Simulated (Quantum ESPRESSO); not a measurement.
# PtSe2: valence-band photoemission, part 9 of 16

Aim: the valence spectrum of PtSe2 from He I to hard X-rays, and which orbitals make each feature.

From the literature, measured:
- Band energy, bulk type-II Dirac point on Gamma-A at kz = 0.37 c*, against Fermi level: -1.48 eV (ARPES; single crystal cleaved in situ; 20 K). “Experimental evidence of type-II Dirac fermions in PtSe2”, 2017, arxiv:1703.04242.

Quantum ESPRESSO 7.5; DFT, PBE, plane waves, ultrasoft GBRV pseudopotentials, scalar-relativistic (the session's first sound run).

So far. Step 6 (With spin–orbit coupling: self-consistent run): The run ends at a pressure of 7.50 GPa, with forces up to 0.58 eV/Å. Step 10 (Another volume: self-consistent run): The run ends at a pressure of 1.67 GPa, with forces up to 0.086 eV/Å.

The database entry behind the starting cell has ideal inner coordinates that were not refined, so it need not match the best structure at ambient conditions.

## 11. Another volume: levels for the DOS

The levels for the density of states are solved on the fixed potential, without another SCF cycle.

Input file nscf.in:

```
&control
  calculation = 'nscf'
  prefix = 'pes'
  outdir = './tmp'
  pseudo_dir = './pp'
  verbosity = 'high'
/
&system
  ibrav = 0
  nat = 3
  ntyp = 2
  ecutwfc = 40.0
  ecutrho = 200.0
  occupations = 'smearing'
  nbnd = 24
  smearing = 'fd'
  degauss = 0.00147
/
&electrons
  conv_thr = 1.8e-08
  mixing_beta = 0.5
  electron_maxstep = 120
  diago_full_acc = .true.
/
ATOMIC_SPECIES
Pt 195.0840 pt_pbe_v1.4.uspp.F.UPF
Se 78.9710 se_pbe_v1.uspp.F.UPF
CELL_PARAMETERS angstrom
 3.773005620 0.000000000 0.000000000
 -1.886502810 3.267518715 0.000000000
 0.000000000 0.000000000 5.128612902
ATOMIC_POSITIONS crystal
Pt 0.000000000 0.000000000 0.000000000
Se 0.666666667 0.333333333 0.750000000
Se 0.333333333 0.666666667 0.250000000
K_POINTS automatic
12 12 8 0 0 0
```

Started as:

```bash
$ OMP_NUM_THREADS=1 mpirun -n 4 pw.x -nk 4 -in nscf.in > nscf.out
```

Output:

```text
[banner, memory and clock lines left out]
Program PWSCF v.7.5 starts

          URL

     Atomic positions and unit cell read from directory:
     ./tmp/pes.save/

     Message from routine setup:
     using ibrav=0 with symmetry is DISCOURAGED, use correct ibrav instead

     G-vector sticks info

     bravais-lattice index     =            0
     lattice parameter (alat)  =       7.1299  a.u.
     unit-cell volume          =     426.6798 (a.u.)^3
     number of atoms/cell      =            3
     number of atomic types    =            2
     number of electrons       =        28.00
     number of Kohn-Sham states=           24
     kinetic-energy cutoff     =      40.0000  Ry
     charge density cutoff     =     200.0000  Ry
     Exchange-correlation= SLA  PW   PBE  PBE
                           (   1   4   3   4   0   0   0)

     celldm(1)=   7.129947  celldm(2)=   0.000000  celldm(3)=   0.000000
     celldm(4)=   0.000000  celldm(5)=   0.000000  celldm(6)=   0.000000

     crystal axes: (cart. coord. in units of alat)
               a(1) = (   1.000000   0.000000   0.000000 )
               a(2) = (  -0.500000   0.866025   0.000000 )
               a(3) = (   0.000000   0.000000   1.359291 )

     reciprocal axes: (cart. coord. in units 2 pi/alat)
               b(1) = (  1.000000  0.577350 -0.000000 )
               b(2) = (  0.000000  1.154701  0.000000 )
               b(3) = (  0.000000 -0.000000  0.735678 )

     PseudoPot. # 1 for Pt read from file:
     ./pp/pt_pbe_v1.4.uspp.F.UPF
     Pseudo is Ultrasoft + core correction, Zval = 16.0
     Generated by new atomic code, or converted to UPF format
     Using radial grid of  985 points,  6 beta functions with:
                l(1) =   0
                l(2) =   0
                l(3) =   1
                l(4) =   1
                l(5) =   2
                l(6) =   2
     Q(r) pseudized with  8 coefficients,  rinner =    1.300   1.300   1.300
                                                       1.300   1.300

     PseudoPot. # 2 for Se read from file:
     ./pp/se_pbe_v1.uspp.F.UPF
     Pseudo is Ultrasoft + core correction, Zval =  6.0
     Generated by new atomic code, or converted to UPF format
     Using radial grid of  877 points,  6 beta functions with:
                l(1) =   0
                l(2) =   0
                l(3) =   1
                l(4) =   1
                l(5) =   2
                l(6) =   2
     Q(r) pseudized with  8 coefficients,  rinner =    1.300   1.300   1.300
                                                       1.300   1.300

     atomic species   valence    mass     pseudopotential
     Pt               16.00   195.08400     Pt( 1.00)
     Se                6.00    78.97100     Se( 1.00)

     12 Sym. Ops., with inversion, found

                                    s                        frac. trans.

      isym =  1     identity

 cryst.   s( 1) = (     1          0          0      )
                  (     0          1          0      )
                  (     0          0          1      )

 cart.    s( 1) = (  1.0000000 -0.0000000  0.0000000 )
                  (  0.0000000  1.0000000  0.0000000 )
                  (  0.0000000  0.0000000  1.0000000 )

      isym =  2     180 deg rotation - cart. axis [1,0,0]

 cryst.   s( 2) = (     1          0          0      )
                  (    -1         -1          0      )
                  (     0          0         -1      )

 cart.    s( 2) = (  1.0000000  0.0000000  0.0000000 )
                  (  0.0000000 -1.0000000  0.0000000 )
                  (  0.0000000  0.0000000 -1.0000000 )

      isym =  3     120 deg rotation - cryst. axis [0,0,1]

 cryst.   s( 3) = (     0          1          0      )
                  (    -1         -1          0      )
                  (     0          0          1      )

 cart.    s( 3) = ( -0.5000000 -0.8660254  0.0000000 )
                  (  0.8660254 -0.5000000  0.0000000 )
                  (  0.0000000  0.0000000  1.0000000 )

      isym =  4     120 deg rotation - cryst. axis [0,0,-1]

 cryst.   s( 4) = (    -1         -1          0      )
                  (     1          0          0      )
                  (     0          0          1      )

 cart.    s( 4) = ( -0.5000000  0.8660254  0.0000000 )
                  ( -0.8660254 -0.5000000  0.0000000 )
                  (  0.0000000  0.0000000  1.0000000 )

      isym =  5     180 deg rotation - cryst. axis [0,1,0]

 cryst.   s( 5) = (    -1         -1          0      )
[...]
cart.    s( 5) = ( -0.5000000 -0.8660254  0.0000000 )
[...]
isym =  6     180 deg rotation - cryst. axis [1,1,0]

 cryst.   s( 6) = (     0          1          0      )
[...]
cart.    s( 6) = ( -0.5000000  0.8660254  0.0000000 )
[...]
isym =  7     inversion

 cryst.   s( 7) = (    -1          0          0      )
[...]
cart.    s( 7) = ( -1.0000000  0.0000000  0.0000000 )
[...]
isym =  8     inv. 180 deg rotation - cart. axis [1,0,0]

 cryst.   s( 8) = (    -1          0          0      )
[...]
cart.    s( 8) = ( -1.0000000 -0.0000000  0.0000000 )
[...]
isym =  9     inv. 120 deg rotation - cryst. axis [0,0,1]

 cryst.   s( 9) = (     0         -1          0      )
[...]
cart.    s( 9) = (  0.5000000  0.8660254  0.0000000 )
[...]
isym = 10     inv. 120 deg rotation - cryst. axis [0,0,-1]

 cryst.   s(10) = (     1          1          0      )
[...]
cart.    s(10) = (  0.5000000 -0.8660254  0.0000000 )
[...]
isym = 11     inv. 180 deg rotation - cryst. axis [0,1,0]

 cryst.   s(11) = (     1          1          0      )
                  (     0         -1          0      )
                  (     0          0          1      )

 cart.    s(11) = (  0.5000000  0.8660254  0.0000000 )
                  (  0.8660254 -0.5000000  0.0000000 )
                  (  0.0000000  0.0000000  1.0000000 )

      isym = 12     inv. 180 deg rotation - cryst. axis [1,1,0]

 cryst.   s(12) = (     0         -1          0      )
                  (    -1          0          0      )
                  (     0          0          1      )

 cart.    s(12) = (  0.5000000 -0.8660254  0.0000000 )
                  ( -0.8660254 -0.5000000  0.0000000 )
                  (  0.0000000  0.0000000  1.0000000 )

   Cartesian axes

     site n.     atom                  positions (alat units)
         1        Pt     tau(   1) = (   0.0000000   0.0000000   0.0000000  )
[...]
occupation numbers
[...]
k = 0.0000 0.0000-0.3678 (  1820 PWs)   bands (ev):

[...]
occupation numbers
[...]
k = 0.0000 0.0962 0.0000 (  1817 PWs)   bands (ev):

[...]
occupation numbers
[...]
k = 0.0000 0.0962 0.0920 (  1822 PWs)   bands (ev):

[...]
occupation numbers
[...]
k = 0.0000 0.0962 0.1839 (  1826 PWs)   bands (ev):

[...]
occupation numbers
[...]
k = 0.0000 0.0962 0.2759 (  1819 PWs)   bands (ev):

[...]
occupation numbers
[...]
k = 0.0000 0.0962-0.3678 (  1822 PWs)   bands (ev):

[...]
occupation numbers
[...]
k = 0.0000 0.1925 0.0000 (  1793 PWs)   bands (ev):

[...]
occupation numbers
[...]
k = 0.0000 0.1925 0.0920 (  1813 PWs)   bands (ev):

[...]
occupation numbers
[...]
k = 0.0000 0.1925 0.1839 (  1818 PWs)   bands (ev):

[...]
occupation numbers
[...]
k = 0.0000 0.1925 0.2759 (  1827 PWs)   bands (ev):

[...]
occupation numbers
[...]
k = 0.0000 0.1925-0.3678 (  1826 PWs)   bands (ev):

[...]
occupation numbers
[...]
k = 0.0000 0.2887 0.0000 (  1818 PWs)   bands (ev):

[...]
occupation numbers
[...]
k = 0.0000 0.2887 0.0920 (  1816 PWs)   bands (ev):

[...]
k = 0.0000 0.2887 0.1839 (  1820 PWs)   bands (ev):

[...]
k = 0.0000 0.2887 0.2759 (  1821 PWs)   bands (ev):

[...]
k = 0.0000 0.2887-0.3678 (  1830 PWs)   bands (ev):

[...]
k = 0.0000 0.3849-0.3678 (  1818 PWs)   bands (ev):

[...]
k = 0.0000 0.4811-0.3678 (  1814 PWs)   bands (ev):

[...]
k = 0.0000-0.5774 0.0000 (  1840 PWs)   bands (ev):

[...]
k = 0.0000-0.5774 0.0920 (  1830 PWs)   bands (ev):

[...]
k = 0.0000-0.5774 0.1839 (  1826 PWs)   bands (ev):

[...]
k = 0.0000-0.5774 0.2759 (  1824 PWs)   bands (ev):

[...]
k = 0.0000-0.5774-0.3678 (  1832 PWs)   bands (ev):

[...]
k = 0.0833 0.1443-0.3678 (  1830 PWs)   bands (ev):

[...]
k = 0.0833 0.2406-0.3678 (  1830 PWs)   bands (ev):

[...]
k = 0.0833 0.3368-0.3678 (  1824 PWs)   bands (ev):

[...]
k = 0.0833 0.4330-0.3678 (  1824 PWs)   bands (ev):

[...]
k = 0.0833 0.5292-0.3678 (  1820 PWs)   bands (ev):

[...]
k = 0.1667 0.2887-0.3678 (  1822 PWs)   bands (ev):

[...]
k = 0.1667 0.3849-0.3678 (  1820 PWs)   bands (ev):

[...]
k = 0.1667 0.4811-0.3678 (  1824 PWs)   bands (ev):

[...]
k = 0.1667 0.5774-0.3678 (  1824 PWs)   bands (ev):

[...]
k = 0.2500 0.4330-0.3678 (  1824 PWs)   bands (ev):

[...]
k = 0.2500 0.5292 0.0000 (  1831 PWs)   bands (ev):

[...]
k = 0.2500 0.5292 0.0920 (  1833 PWs)   bands (ev):

[...]
k = 0.2500 0.5292 0.1839 (  1830 PWs)   bands (ev):

[...]
k = 0.2500 0.5292 0.2759 (  1832 PWs)   bands (ev):

[...]
k = 0.3333 0.5774 0.0000 (  1827 PWs)   bands (ev):

[...]
k = 0.3333 0.5774 0.0920 (  1836 PWs)   bands (ev):

[...]
k = 0.3333 0.5774 0.1839 (  1830 PWs)   bands (ev):

[...]
k = 0.3333 0.5774 0.2759 (  1836 PWs)   bands (ev):

[...]
k = 0.0000 0.2887-0.1839 (  1820 PWs)   bands (ev):

[...]
k = 0.0000 0.2887-0.2759 (  1821 PWs)   bands (ev):

[...]
k = 0.0000 0.3849-0.0920 (  1829 PWs)   bands (ev):

[...]
k = 0.0000 0.3849-0.1839 (  1819 PWs)   bands (ev):

[...]
k = 0.0000 0.3849-0.2759 (  1823 PWs)   bands (ev):

[...]
k = 0.0000 0.4811-0.0920 (  1820 PWs)   bands (ev):

[...]
k = 0.0000 0.4811-0.1839 (  1828 PWs)   bands (ev):

[...]
k = 0.0000 0.4811-0.2759 (  1819 PWs)   bands (ev):

[...]
k =-0.0833 0.2406-0.0920 (  1818 PWs)   bands (ev):

[...]
k =-0.0833 0.2406-0.1839 (  1815 PWs)   bands (ev):

[...]
k =-0.0833 0.2406-0.2759 (  1822 PWs)   bands (ev):

[...]
k =-0.0833 0.3368-0.0920 (  1816 PWs)   bands (ev):

[...]
k =-0.0833 0.3368-0.1839 (  1821 PWs)   bands (ev):

[...]
k =-0.0833 0.3368-0.2759 (  1817 PWs)   bands (ev):

[...]
k =-0.0833 0.4330-0.0920 (  1828 PWs)   bands (ev):

[...]
k =-0.0833 0.4330-0.1839 (  1821 PWs)   bands (ev):

[...]
k =-0.0833 0.4330-0.2759 (  1823 PWs)   bands (ev):

[...]
k =-0.0833 0.5292-0.0920 (  1828 PWs)   bands (ev):

[...]
k =-0.0833 0.5292-0.1839 (  1823 PWs)   bands (ev):

[...]
k =-0.0833 0.5292-0.2759 (  1826 PWs)   bands (ev):

[...]
k =-0.1667 0.3849-0.0920 (  1818 PWs)   bands (ev):

[...]
k =-0.1667 0.3849-0.1839 (  1820 PWs)   bands (ev):

[...]
occupation numbers
[...]
k =-0.1667 0.3849-0.2759 (  1817 PWs)   bands (ev):

[...]
occupation numbers
[...]
k =-0.1667 0.4811-0.0920 (  1826 PWs)   bands (ev):

[...]
occupation numbers
[...]
k =-0.1667 0.4811-0.1839 (  1826 PWs)   bands (ev):

[...]
occupation numbers
[...]
k =-0.1667 0.4811-0.2759 (  1821 PWs)   bands (ev):

[...]
occupation numbers
[...]
k =-0.2500 0.5292-0.0920 (  1833 PWs)   bands (ev):

[...]
occupation numbers
[...]
k =-0.2500 0.5292-0.1839 (  1830 PWs)   bands (ev):

[...]
occupation numbers
[...]
1.0000   1.0000   1.0000   1.0000   1.0000   1.0000   0.0000   0.0000
     0.0000   0.0000   0.0000   0.0000   0.0000   0.0000   0.0000   0.0000

          k =-0.2500 0.5292-0.2759 (  1832 PWs)   bands (ev):

   -43.1928 -43.1899 -43.0954  -3.0215  -2.9633   3.9250   4.4534   4.9726
     5.8803   6.1390   7.0391   7.1100   8.1422   8.3312  11.7383  12.3940
    16.1786  17.3115  18.3524  18.6069  19.9250  20.4711  21.4000  22.6803

     occupation numbers
     1.0000   1.0000   1.0000   1.0000   1.0000   1.0000   1.0000   1.0000
     1.0000   1.0000   1.0000   1.0000   1.0000   1.0000   0.0000   0.0000
     0.0000   0.0000   0.0000   0.0000   0.0000   0.0000   0.0000   0.0000

     the Fermi energy is    10.5406 ev
     (compare with:    10.5687 eV, computed in scf)

     XML data file, pseudopotentials, collected wavefunctions

                                        0.00s GPU  (    1931 calls)
```

It took 33 s on 4 MPI ranks of Arm Neoverse V2, shared host.

Numbers from this step:

```yaml
fermi_energy: 10.54 eV
```

[end of part 9 of 16]

[Logs are printed without paths, hosts, clocks, repeated set-up lines and the standing remarks that a program may print on its own settings, such as how far it seeks lower states.]

[Hosts, paths, dates, database ids (printed as entryN), source tags and the programs' standing remarks are cut or masked in the printed files.]

[Maps of the electrostatic potential energy from the unnamed code leave out the sawtooth potential of an applied field or a dipole correction, so their vacuum need not be flat; work functions include it.]

[Peak lists hold at most the 14 tallest peaks of each spectrum; further lines can be left out.]
